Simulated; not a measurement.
**What do other settings change for fluorite-type ScH2, an end member of the LuH2–ScH2 series (96 atoms)?**

The cell holds 96 atoms: 32 Sc and 64 H. Cell: a = 9.566 Å, b = 9.566 Å, c = 9.566 Å, α = 90.0°, β = 90.0°, γ = 90.0°. It derives from LuH2 (fluorite-type), repeated 2×2×2. Fluorite-type LuH2, 2 x 2 x 2 conventional cells, 32 of 32 Lu sites given to Sc at random (x = 1.000), lattice by Vegard's rule (a = 4.783 Å); not relaxed, displaced by a Gaussian of 0.02 Å.

Geometry: as built.

Reference run: Kohn-Sham DFT, PBE, PAW (set soft_2), plane waves, cutoff 420 eV, k-mesh 2×2×2, gaussian smearing of 0.05 eV.

```
r.m.s. force component                           : 0.1358 eV/Å
pressure                                         : -0.5238 GPa
spacing of highest filled and lowest empty level : 0.0074 eV
SCF cycles                                       : 6
time                                             : 2.6 min on 4 threads of Arm Neoverse N1, shared host
```

Variants, in no order:
A. Γ point alone
B. cutoff 250 eV
C. functional PBEsol
D. hamiltonian.hubbard.double_counting = "amf", hamiltonian.hubbard.sites = [{"species": "Sc", "l": "d", "u_eff": 1.0}] and kpoints.mp_grid.shift = [0.5, 0.5, 0.5]
E. functional revPBE

**Question.** Rank the variants by how far their forces lie from the reference's, least first.

E, C, B, D, A.

| variant | Δ force, r.m.s. (meV/Å) | share of r.m.s. force (%) |
| --- | --- | --- |
| E. functional revPBE | 0.909 | 0.670 |
| C. functional PBEsol | 1.96 | 1.44 |
| B. cutoff 250 eV | 6.49 | 4.78 |
| D. hamiltonian.hubbard.double_counting = "amf", hamiltonian.hubbard.sites = [{"species": "Sc", "l": "d", "u_eff": 1.0}] and kpoints.mp_grid.shift = [0.5, 0.5, 0.5] | 42.8 | 31.5 |
| A. Γ point alone | 72.5 | 53.4 |

[Logs are printed without paths, hosts, clocks, repeated set-up lines and the standing remarks that a program may print on its own settings, such as how far it seeks lower states.]

[Hosts, paths, dates, database ids (printed as entryN), source tags and the programs' standing remarks are cut or masked in the printed files.]
